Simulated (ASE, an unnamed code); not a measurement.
# ThTi2O6 (C2/m) (72 atoms): cost and accuracy of settings

One fixed geometry of ThTi2O6 (C2/m) (72 atoms) is solved on a ladder of settings. A setting counts as converged where the r.m.s. difference of forces stays under 1 % of the r.m.s. force.

Calculated with the unnamed code; Kohn-Sham DFT, PBE, norm-conserving pseudopotentials, plane waves.

### 1. Set-up

The cell holds 72 atoms: 8 Th, 16 Ti and 48 O. Cell: a = 9.822 Å, b = 7.648 Å, c = 14.072 Å, α = 90.0°, β = 118.8°, γ = 90.0°. It derives from ThTi2O6 (C2/m), repeated 1×2×2. ThTi2O6, space group C2/m, structure from the Crystallography Open Database, 1 x 2 x 2 conventional cells; every coordinate displaced by a Gaussian of 0.01 Å.

What the set-up can't give: Sampling is at Γ alone, for a cell whose shortest periodic width is 8 Å. No spin–orbit coupling is included, so levels derived from the heavy atoms are approximate.

### 2. Plane-wave single point

The first run fixes the reference, at a cutoff of 1142.88 eV.

The input, input.yaml:

```yaml
crystal:
  lattice:
    - [9.822, 0.0, 0.0]
    - [0.0, 7.648, 0.0]
    - [-6.78784, 0.0, 12.32665]
  atoms:
    - { symbol: Th, position: [0.00075, 0.0024, 0.00114] }
    - { symbol: Th, position: [0.5009, 0.24897, 0.00014] }
    - { symbol: Ti, position: [0.82186, 0.00023, 0.19713] }
    - { symbol: Ti, position: [0.17916, 0.00089, 0.30269] }
    - { symbol: Ti, position: [0.32155, 0.25007, 0.19674] }
    - { symbol: Ti, position: [0.67977, 0.25067, 0.30341] }
    - { symbol: O, position: [0.79654, 0.24874, 0.20566] }
    - { symbol: O, position: [0.20117, 0.24998, 0.29446] }
    - { symbol: O, position: [0.29731, 0.00129, 0.20648] }
    - { symbol: O, position: [0.70137, 0.00022, 0.29442] }
    - { symbol: O, position: [0.97457, 0.99845, 0.15734] }
    - { symbol: O, position: [0.02558, 0.99905, 0.34436] }
    - { symbol: O, position: [0.475, 0.25076, 0.15758] }
    - { symbol: O, position: [0.52568, 0.25019, 0.3431] }
    - { symbol: O, position: [0.6604, 0.99944, 0.05901] }
    - { symbol: O, position: [0.33948, 0.00038, 0.44146] }
    - { symbol: O, position: [0.16028, 0.24971, 0.05954] }
    - { symbol: O, position: [0.83893, 0.24905, 0.44157] }
    - { symbol: Th, position: [1.0e-05, 0.00038, 0.50022] }
    - { symbol: Th, position: [0.50252, 0.2508, 0.49983] }
    - { symbol: Ti, position: [0.82152, 0.99935, 0.69676] }
    - { symbol: Ti, position: [0.17841, 0.00052, 0.80134] }
    - { symbol: Ti, position: [0.32132, 0.24865, 0.69658] }
    - { symbol: Ti, position: [0.67596, 0.24923, 0.80204] }
    - { symbol: O, position: [0.79781, 0.24657, 0.70602] }
    - { symbol: O, position: [0.2013, 0.24925, 0.7941] }
    - { symbol: O, position: [0.29735, 9.0e-05, 0.70511] }
    - { symbol: O, position: [0.70036, 0.99912, 0.79374] }
    - { symbol: O, position: [0.976, 0.00254, 0.65729] }
    - { symbol: O, position: [0.02646, 0.00111, 0.84264] }
    - { symbol: O, position: [0.47308, 0.25155, 0.65685] }
    - { symbol: O, position: [0.52615, 0.24841, 0.84386] }
    - { symbol: O, position: [0.6601, 0.99808, 0.55842] }
    - { symbol: O, position: [0.33945, 0.00066, 0.94102] }
    - { symbol: O, position: [0.15943, 0.24963, 0.55855] }
    - { symbol: O, position: [0.84134, 0.24866, 0.94117] }
    - { symbol: Th, position: [0.00201, 0.50109, 0.00025] }
    - { symbol: Th, position: [0.49916, 0.75221, 0.99952] }
    - { symbol: Ti, position: [0.82072, 0.49921, 0.19744] }
    - { symbol: Ti, position: [0.17731, 0.49922, 0.30302] }
    - { symbol: Ti, position: [0.32177, 0.75028, 0.19737] }
    - { symbol: Ti, position: [0.6792, 0.75101, 0.30345] }
    - { symbol: O, position: [0.79747, 0.74944, 0.20571] }
    - { symbol: O, position: [0.20316, 0.74967, 0.29483] }
    - { symbol: O, position: [0.29675, 0.499, 0.20596] }
    - { symbol: O, position: [0.70168, 0.5018, 0.29426] }
    - { symbol: O, position: [0.97168, 0.49878, 0.15657] }
    - { symbol: O, position: [0.02488, 0.50132, 0.34271] }
    - { symbol: O, position: [0.47394, 0.74901, 0.15687] }
    - { symbol: O, position: [0.52691, 0.74858, 0.34394] }
    - { symbol: O, position: [0.65984, 0.49883, 0.05823] }
    - { symbol: O, position: [0.33923, 0.50021, 0.4399] }
    - { symbol: O, position: [0.15971, 0.74855, 0.05776] }
    - { symbol: O, position: [0.83948, 0.75365, 0.4416] }
    - { symbol: Th, position: [0.99958, 0.50147, 0.49906] }
    - { symbol: Th, position: [0.50071, 0.74891, 0.49987] }
    - { symbol: Ti, position: [0.82108, 0.49667, 0.69774] }
    - { symbol: Ti, position: [0.17698, 0.49831, 0.80273] }
    - { symbol: Ti, position: [0.32137, 0.75167, 0.69762] }
    - { symbol: Ti, position: [0.67821, 0.75021, 0.80226] }
    - { symbol: O, position: [0.79866, 0.74904, 0.7054] }
    - { symbol: O, position: [0.20109, 0.74799, 0.79415] }
    - { symbol: O, position: [0.29844, 0.50045, 0.7064] }
    - { symbol: O, position: [0.69897, 0.49966, 0.79301] }
    - { symbol: O, position: [0.97657, 0.50084, 0.65916] }
    - { symbol: O, position: [0.02765, 0.50158, 0.8438] }
    - { symbol: O, position: [0.47389, 0.75111, 0.65784] }
    - { symbol: O, position: [0.52599, 0.75227, 0.84293] }
    - { symbol: O, position: [0.66089, 0.4982, 0.5586] }
    - { symbol: O, position: [0.33839, 0.5009, 0.94165] }
    - { symbol: O, position: [0.1604, 0.75013, 0.5585] }
    - { symbol: O, position: [0.83875, 0.75167, 0.94062] }
kpoints:
  mp_grid: { grid: [1, 1, 1] }
hamiltonian:
  xc: pbe
  pseudopotentials: { kind: nc, accuracy: standard }
scf:
  occupations: { method: fixed }
output:
  forces: true
  stress: true
  populations: true
  dos:
    method: { smearing: { sigma: 0.1 } }
    de: 0.1
    projected: { site_lists: { O: [O], Th: [Th], Ti: [Ti] } }
  eigenvalues: true
  write_density: true
  write_potential: true
  volumetric_format: npy
```

Started as:

```bash
$ dft run input.yaml --threads 4 --pin off --max-ram 15872MiB --backend cpu --events-out ev --progress --plain --runs-dir out
```

Numbers of over 12 decimals in the logs are rounded to 6 here.

The program printed:

```text
Th: projections on atomic orbitals take those of the free atom [Xe 4f14] 5d10 5f0 6s2 6p6 6d2 7s2, of charge +0.00 (hamiltonian.pseudopotentials.projection_atoms)
Engine: dft, x86_64-unknown-linux-gnu
Pseudopotentials: kind: nc
Pseudopotential: Th, nc, valence charge 22, recommended cutoff 950 eV (normal), Th.nc.paw
Pseudopotential: Ti, nc, valence charge 12, recommended cutoff 1142.878222 eV (normal), Ti.nc.paw (PseudoDojo's, or run here from an input of PseudoDojo's; its table is named by hamiltonian.pseudopotentials.accuracy)
Pseudopotential: O, nc, valence charge 6, recommended cutoff 1142.878222 eV (normal), O.nc.paw (PseudoDojo's, or run here from an input of PseudoDojo's; its table is named by hamiltonian.pseudopotentials.accuracy)
[... 5 lines on functional and potentials left out ...]
Crystal: 72 atoms, lattice volume = 925.961 Å³
Basis set: ecut = 1142.878222 eV, 81139 PW (Γ), exchange–correlation on 240×180×320 points (8 copies of the dense FFT grid, shifted against one another)
Bands: 400, of which v1, the nominal top of the filled ones, is band 328 counted from 1 (327 counted from 0)
Symmetry: 1 space group operations
Space group: P1 (ITA 1), of the structure as read, at distance tolerance 9.7e-5 Å
k-points: 1
[... 3 lines on functional and potentials left out ...]
Initial density: superposition of atomic densities (chi_scale 0.1, normalization cell, long waves kept (reshape's long-wave potential 0.11 eV rms))
Initial wavefunctions: pseudopotential atomic-orbital guess
Functional: x = pbe(κ = 0.804, μ = 0.219515), c = pbe(β = 0.066725)
SCF iter   1: F=—  HF=-85372.192021 eV  |F-HF|=—  |Δ(HF+E_count)|=         —  Δρ=9.95e-2  dr2=1.83e2  ethr=3.10e-3  ⟨swp⟩=5.0  Hψ=1344  notcnv=0  defer=56
preconditioner: auto → Resta (q_TF=auto, 2.576 Å⁻¹)  ε∞=8.3  [insulator: Δε(μ)=1.189 eV  Ē_g=9.361 eV  n_scr=262 (ndim 8)  ℏωp=25.4 eV  f_vac=0.001  ε∞_Penn≈8.3]
SCF iter   2: F=—  HF=-85342.510436 eV  |F-HF|=—  |Δ(HF+E_count)|=    2.97e1  Δρ=4.00e-2  dr2=1.76e1  ethr=3.10e-3  ⟨swp⟩=4.0  Hψ=809  notcnv=0  defer=65
SCF iter   3: F=—  HF=-85339.075753 eV  |F-HF|=—  |Δ(HF+E_count)|=    3.43e0  Δρ=2.40e-2  dr2=5.79e0  ethr=2.68e-3  ⟨swp⟩=2.0  Hψ=533  notcnv=0  defer=69
SCF iter   4: F=—  HF=-85338.291015 eV  |F-HF|=—  |Δ(HF+E_count)|=   7.85e-1  Δρ=1.08e-2  dr2=1.77e0  ethr=8.82e-4  ⟨swp⟩=2.0  Hψ=595  notcnv=0  defer=67
SCF iter   5: F=—  HF=-85338.126269 eV  |F-HF|=—  |Δ(HF+E_count)|=   1.65e-1  Δρ=4.00e-3  dr2=1.67e-1  ethr=2.70e-4  ⟨swp⟩=2.0  Hψ=553  notcnv=0  defer=70
SCF iter   6: F=—  HF=-85338.220596 eV  |F-HF|=—  |Δ(HF+E_count)|=   9.43e-2  Δρ=2.65e-3  dr2=6.09e-2  ethr=2.55e-5  ⟨swp⟩=2.0  Hψ=541  notcnv=0  defer=70
SCF iter   7: F=—  HF=-85338.233332 eV  |F-HF|=—  |Δ(HF+E_count)|=   1.27e-2  Δρ=8.74e-4  dr2=8.47e-3  ethr=9.28e-6  ⟨swp⟩=3.0  Hψ=550  notcnv=0  defer=70
SCF iter   8: F=—  HF=-85338.238309 eV  |F-HF|=—  |Δ(HF+E_count)|=   4.98e-3  Δρ=2.64e-4  dr2=6.56e-4  ethr=1.29e-6  ⟨swp⟩=2.0  Hψ=665  notcnv=0  defer=70
SCF iter   9: F=—  HF=-85338.238597 eV  |F-HF|=—  |Δ(HF+E_count)|=   2.88e-4  Δρ=1.70e-4  dr2=2.43e-4  ethr=1.00e-7  ⟨swp⟩=3.0  Hψ=624  notcnv=0  defer=69
SCF iter  10: F=—  HF=-85338.238573 eV  |F-HF|=—  |Δ(HF+E_count)|=   2.33e-5  Δρ=6.50e-5  dr2=3.55e-5  ethr=3.70e-8  ⟨swp⟩=3.0  Hψ=540  notcnv=0  defer=66
SCF iter  11: F=—  HF=-85338.242432 eV  |F-HF|=—  |Δ(HF+E_count)|=   3.86e-3  Δρ=1.70e-5  dr2=2.76e-6  ethr=5.42e-9  ⟨swp⟩=2.0  Hψ=688  notcnv=0  defer=65
SCF iter  12: F=—  HF=-85338.242434 eV  |F-HF|=—  |Δ(HF+E_count)|=   1.69e-6  Δρ=1.29e-5  dr2=1.40e-6  ethr=4.21e-10  ⟨swp⟩=4.0  Hψ=725  notcnv=0  defer=65
SCF iter  13: F=-85338.242433 eV  HF=-85338.242433 eV  |F-HF|=1.44e-8  |Δ(HF+E_count)|=   6.20e-8  Δρ=3.25e-6  dr2=9.60e-8  ethr=1.52e-11  ⟨swp⟩=49.0  Hψ=7121  notcnv=0
SCF 1 converged in 13 iterations: F = -85338.242433 eV  dr2 = 9.60e-8
SCF converged after 13 iterations
Free energy (F): -85338.242433 eV
Harris-Foulkes:  -85338.242433 eV  (|F-HF|=1.44e-8)
Internal energy: -85338.242433 eV  (E = F + TS)
E sigma→0 (E₀):  -85338.242433 eV
Fermi energy:    9.385009 eV
--- Per-component energies (eV) ---
  E_band       = -8652.578299
  E_kinetic    = 37881.219043
  E_local      = -69100.113775  (includes V_loc(G=0)·N_el)
  E_nonlocal   = -6027.180926
  E_hartree    = 21533.134275
  E_xc         = -13210.389238
  E_vxc        = -14472.776402  (∫ρ·V_xc dr)
  E_ewald      = -56414.911813
  E_smearing   = -0.000000  (= −TS)
  E_closure    = -0.000000  (closes the sum)
  Σ components = -85338.242433   (vs F -85338.242433, Δ=0.00e0)
--- Forces (eV/Å), atoms counted from 1 ---
  atom   1  Th     0.02940947    -0.32906690    -0.32364336
  atom   2  Th    -0.19335401     0.35597734     0.01588241
  atom   3  Ti     1.34269156    -0.21033113     0.76962811
  atom   4  Ti    -1.66922406    -0.13838687    -0.23657800
  atom   5  Ti     1.53451233     0.14732117     0.79623994
  atom   6  Ti    -1.59431711    -0.08797073    -0.68974667
  atom   7  O     -1.69192049     0.09451203     0.42159628
  atom   8  O      1.73315692    -0.00380679    -0.40753139
  atom   9  O     -1.64087656    -0.28485491     0.27503120
  atom  10  O      1.74602864     0.07061915    -0.44849229
  atom  11  O      0.99913543     0.05498899    -0.97189963
  atom  12  O     -0.75035370     0.03901330     0.72353898
  atom  13  O      0.95364610    -0.02518916    -1.06823287
  atom  14  O     -0.96439895     0.01283736     1.06288194
[...]
atom  71  O     -0.87249772    -0.07215174    -1.12393008
  atom  72  O      0.95952141    -0.11948171     1.21144128
  max |Σ_I F_I| component: 5.32e-5 eV/Å
--- Stress (GPa, compression-positive) ---
        1.813562       0.107362       2.261967
        0.107362       4.398209      -0.035675
        2.261967      -0.035675       6.090717
  P = ⅓ Tr σ = 4.1008 GPa (41.008 kbar)
--- Band table (eV) ---
  k-point 0: bands = ["-71.7011", "-71.6943", "-71.6876", "-71.6822", [... 384 levels ...], "14.6653", "14.6819", "14.7159", "14.7200", "14.7270", "14.7328", "14.7620", "14.7827", "14.7974", "14.8301", "14.8653", "14.8855"]
--- Löwdin populations: 72 sites ---
  site symbol       q [e]
     0     Th     20.7488
     1     Th     20.7515
     2     Ti     10.6582
[...]
71      O      6.5636
  spilling = 0.002461 (of n_electrons = 656.000000)
```

The job ended after 31 s (4 threads of AMD EPYC 9R45, shared host; peak memory 4.4 GiB; 1.9 min of CPU time).

The run gave:

```
free energy                                      : -85338.2424 eV
free energy per atom                             : -1185.2534 eV/atom
SCF cycles                                       : 13
pressure                                         : 4.101 GPa
r.m.s. force component                           : 0.8605 eV/Å
longest force                                    : 2.009 eV/Å
Fermi energy                                     : 9.385 eV
gap (highest filled to lowest empty level) : 3.265 eV
spilling of the projection                       : 0.002461
```

The r.m.s. force component of 0.86 eV/Å and the pressure of 4.1 GPa set the scale for the differences below.

### 3. Cutoff 685 eV

A lower cutoff means fewer plane waves; the question is what that does to the forces. It goes from 1142.88 to 685 eV.

input.yaml, the sections that differ from step 2:

```yaml
output:
  forces: true
  stress: true
  eigenvalues: true
basis:
  ecutwfc: "685 eV"
# crystal, kpoints, hamiltonian, scf: as in step 2
```

The program printed:

```text
Warning: basis.ecutwfc = 685 eV is below the records' recommended 1142.878222 eV, and the density's cutoff is lower with it unless basis.ecutrho_ratio is high enough to keep the records' density cutoff: compare with a run at a higher cutoff
[...]
Crystal: 72 atoms, lattice volume = 925.961 Å³
Basis set: ecut = 685 eV, 37701 PW (Γ), exchange–correlation on 180×144×250 points (8 copies of the dense FFT grid, shifted against one another)
Bands: 400, of which v1, the nominal top of the filled ones, is band 328 counted from 1 (327 counted from 0)
Symmetry: 1 space group operations
[...]
k-points: 1
[...]
SCF iter   1: F=—  HF=-85334.736898 eV  |F-HF|=—  |Δ(HF+E_count)|=         —  Δρ=1.03e-1  dr2=1.81e2  ethr=3.10e-3  ⟨swp⟩=5.0  Hψ=1241  notcnv=0  defer=58
[...]
SCF iter   3: F=—  HF=-85302.282767 eV  |F-HF|=—  |Δ(HF+E_count)|=    3.32e0  Δρ=2.40e-2  dr2=5.42e0  ethr=2.67e-3  ⟨swp⟩=2.0  Hψ=536  notcnv=0  defer=48
automatic band count: iteration 3 solves 380 bands in place of 400: the levels show a gap, and the empty bands left out lie too high to hold charge; the band table lists the bands solved (type scf.n_extra_bands for more)
SCF iter   4: F=—  HF=-85301.543063 eV  |F-HF|=—  |Δ(HF+E_count)|=   7.40e-1  Δρ=1.00e-2  dr2=1.57e0  ethr=8.26e-4  ⟨swp⟩=2.0  Hψ=572  notcnv=0  defer=48
SCF iter   5: F=—  HF=-85301.405565 eV  |F-HF|=—  |Δ(HF+E_count)|=   1.37e-1  Δρ=3.86e-3  dr2=1.44e-1  ethr=2.39e-4  ⟨swp⟩=2.0  Hψ=556  notcnv=0  defer=50
[...]
SCF iter  12: F=—  HF=-85301.509443 eV  |F-HF|=—  |Δ(HF+E_count)|=   1.06e-6  Δρ=1.11e-5  dr2=1.08e-6  ethr=2.68e-10  ⟨swp⟩=3.0  Hψ=760  notcnv=0  defer=44
SCF iter  13: F=-85301.509443 eV  HF=-85301.509443 eV  |F-HF|=1.57e-8  |Δ(HF+E_count)|=   5.87e-8  Δρ=2.34e-6  dr2=4.86e-8  ethr=1.52e-11  ⟨swp⟩=30.0  Hψ=3434  notcnv=0
SCF 1 converged in 13 iterations: F = -85301.509443 eV  dr2 = 4.86e-8
SCF converged after 13 iterations
Free energy (F): -85301.509443 eV
[...]
Internal energy: -85301.509443 eV  (E = F + TS)
E sigma→0 (E₀):  -85301.509443 eV
Fermi energy:    9.431662 eV
[...]
Σ components = -85301.509443   (vs F -85301.509443, Δ=0.00e0)
--- Forces (eV/Å), atoms counted from 1 ---
  atom   1  Th     0.01431197    -0.27836750    -0.30957021
  atom   2  Th    -0.17414941     0.34237343     0.00910804
  atom   3  Ti     1.32928237    -0.22884195     0.99358530
  atom   4  Ti    -1.60021275    -0.15696225    -0.47105768
[...]
atom  72  O      0.96573307    -0.12110663     1.26766209
  max |Σ_I F_I| component: 3.86e-5 eV/Å
--- Stress (GPa, compression-positive) ---
        2.049321       0.083265       2.213186
        0.083265       4.567287      -0.055173
        2.213186      -0.055173       6.123782
  P = ⅓ Tr σ = 4.2468 GPa (42.468 kbar)
--- Band table (eV) ---
[...]
```

It took 9.7 s on 4 threads; peak memory 2.3 GiB.

The program notes that the cutoff lies under the one recommended for these potentials.

Forces differ from the reference by 81 meV/Å r.m.s., 9.4 % of their size, far over a tolerance of 1 %; the energy by +510 meV/atom, the pressure by +0.15 GPa and the gap by +0.081 eV.

### 4. Cutoff 913 eV

A lower cutoff means fewer plane waves; the question is what that does to the forces. It goes from 1142.88 to 913 eV.

input.yaml: that of step 3 with these lines changed.

```diff
@@ -19,2 +19,2 @@
 basis:
-  ecutwfc: "685 eV"
+  ecutwfc: "913 eV"
```

The program printed:

```text
[...]
Crystal: 72 atoms, lattice volume = 925.961 Å³
Basis set: ecut = 913 eV, 58027 PW (Γ), exchange–correlation on 200×160×288 points (8 copies of the dense FFT grid, shifted against one another)
Bands: 400, of which v1, the nominal top of the filled ones, is band 328 counted from 1 (327 counted from 0)
Symmetry: 1 space group operations
[...]
k-points: 1
[...]
SCF iter   1: F=—  HF=-85370.652391 eV  |F-HF|=—  |Δ(HF+E_count)|=         —  Δρ=9.99e-2  dr2=1.84e2  ethr=3.10e-3  ⟨swp⟩=5.0  Hψ=1344  notcnv=0  defer=56
[...]
SCF iter   5: F=—  HF=-85336.551027 eV  |F-HF|=—  |Δ(HF+E_count)|=   1.43e-1  Δρ=3.97e-3  dr2=1.71e-1  ethr=2.55e-4  ⟨swp⟩=2.0  Hψ=553  notcnv=0  defer=50
[...]
SCF iter  12: F=—  HF=-85336.661008 eV  |F-HF|=—  |Δ(HF+E_count)|=   1.52e-6  Δρ=1.25e-5  dr2=1.24e-6  ethr=2.92e-10  ⟨swp⟩=4.0  Hψ=573  notcnv=0  defer=45
SCF iter  13: F=-85336.661008 eV  HF=-85336.661008 eV  |F-HF|=3.27e-8  |Δ(HF+E_count)|=   2.71e-8  Δρ=2.70e-6  dr2=7.35e-8  ethr=1.52e-11  ⟨swp⟩=37.0  Hψ=3680  notcnv=0
SCF 1 converged in 13 iterations: F = -85336.661008 eV  dr2 = 7.35e-8
SCF converged after 13 iterations
Free energy (F): -85336.661008 eV
[...]
Internal energy: -85336.661008 eV  (E = F + TS)
E sigma→0 (E₀):  -85336.661008 eV
Fermi energy:    9.384991 eV
[...]
Σ components = -85336.661008   (vs F -85336.661008, Δ=0.00e0)
--- Forces (eV/Å), atoms counted from 1 ---
  atom   1  Th     0.02957358    -0.32952028    -0.32409812
  atom   2  Th    -0.19363267     0.35615870     0.01613367
  atom   3  Ti     1.34218049    -0.20846814     0.75667060
  atom   4  Ti    -1.66988988    -0.13618349    -0.22190672
[...]
atom  72  O      0.95703958    -0.11968449     1.20345947
  max |Σ_I F_I| component: 3.00e-5 eV/Å
--- Stress (GPa, compression-positive) ---
        1.725949       0.107521       2.281715
        0.107521       4.337668      -0.036317
        2.281715      -0.036317       6.061951
  P = ⅓ Tr σ = 4.0419 GPa (40.419 kbar)
--- Band table (eV) ---
[...]
```

Run time: 14 s. Hardware: 4 threads; peak memory 3.2 GiB.

Forces differ from the reference by 5.8 meV/Å r.m.s., 0.67 % of their size, within a tolerance of 1 %; the energy by +22 meV/atom and the pressure by -0.059 GPa.

### 5. Dispersion D3(BJ)

Semilocal functionals miss long-range dispersion, so a term for it is added. Such a term doesn't depend on the density, so the levels stay.

This step: Kohn-Sham DFT, PBE+D3(BJ), norm-conserving pseudopotentials, plane waves (unnamed code).

input.yaml: that of step 4 with these lines changed.

```diff
@@ -12,2 +12,3 @@
   pseudopotentials: { kind: nc, accuracy: standard }
+  dispersion: d3bj
 scf:
@@ -18,3 +19 @@
   eigenvalues: true
-basis:
-  ecutwfc: "913 eV"
```

The program printed:

```text
[...]
Crystal: 72 atoms, lattice volume = 925.961 Å³
Basis set: ecut = 1142.878222 eV, 81139 PW (Γ), exchange–correlation on 240×180×320 points (8 copies of the dense FFT grid, shifted against one another)
Bands: 400, of which v1, the nominal top of the filled ones, is band 328 counted from 1 (327 counted from 0)
Symmetry: 1 space group operations
[...]
k-points: 1
[...]
SCF iter   1: F=—  HF=-85388.761100 eV  |F-HF|=—  |Δ(HF+E_count)|=         —  Δρ=9.95e-2  dr2=1.83e2  ethr=3.10e-3  ⟨swp⟩=5.0  Hψ=1344  notcnv=0  defer=56
[...]
SCF iter   5: F=—  HF=-85354.696184 eV  |F-HF|=—  |Δ(HF+E_count)|=   1.62e-1  Δρ=3.98e-3  dr2=1.68e-1  ethr=2.67e-4  ⟨swp⟩=2.0  Hψ=553  notcnv=0  defer=50
[...]
SCF iter  12: F=—  HF=-85354.811513 eV  |F-HF|=—  |Δ(HF+E_count)|=   1.80e-6  Δρ=1.54e-5  dr2=1.93e-6  ethr=5.13e-10  ⟨swp⟩=4.0  Hψ=961  notcnv=0  defer=45
SCF iter  13: F=-85354.811513 eV  HF=-85354.811513 eV  |F-HF|=2.91e-8  |Δ(HF+E_count)|=   1.10e-7  Δρ=3.04e-6  dr2=8.37e-8  ethr=1.52e-11  ⟨swp⟩=40.0  Hψ=4597  notcnv=0
SCF 1 converged in 13 iterations: F = -85354.811513 eV  dr2 = 8.37e-8
SCF converged after 13 iterations
Free energy (F): -85354.811513 eV
[...]
Internal energy: -85354.811513 eV  (E = F + TS)
E sigma→0 (E₀):  -85354.811513 eV
Fermi energy:    9.385004 eV
[...]
Σ components = -85354.811513   (vs F -85354.811513, Δ=0.00e0)
--- Forces (eV/Å), atoms counted from 1 ---
  atom   1  Th     0.02943849    -0.32864607    -0.32401367
  atom   2  Th    -0.19341249     0.35611379     0.01580612
  atom   3  Ti     1.36034554    -0.21045190     0.77150378
  atom   4  Ti    -1.68696771    -0.13828904    -0.23752063
[...]
atom  72  O      0.95465611    -0.11936313     1.20992701
  max |Σ_I F_I| component: 5.00e-5 eV/Å
--- Stress (GPa, compression-positive) ---
       -1.220468       0.107421       2.311582
        0.107421       1.336554      -0.035720
        2.311582      -0.035720       3.172597
  P = ⅓ Tr σ = 1.0962 GPa (10.962 kbar)
--- Band table (eV) ---
[...]
```

Wall time 21 s (4 threads); peak memory 4.3 GiB; 77 s of CPU time.

Forces differ from the reference by 5.8 meV/Å r.m.s., 0.67 % of their size; the pressure by -3.0 GPa.

(Continued in part 2 of 2.)

[Logs are printed without paths, hosts, clocks, repeated set-up lines and the standing remarks that a program may print on its own settings, such as how far it seeks lower states.]

[Hosts, paths, dates, database ids (printed as entryN), source tags and the programs' standing remarks are cut or masked in the printed files.]
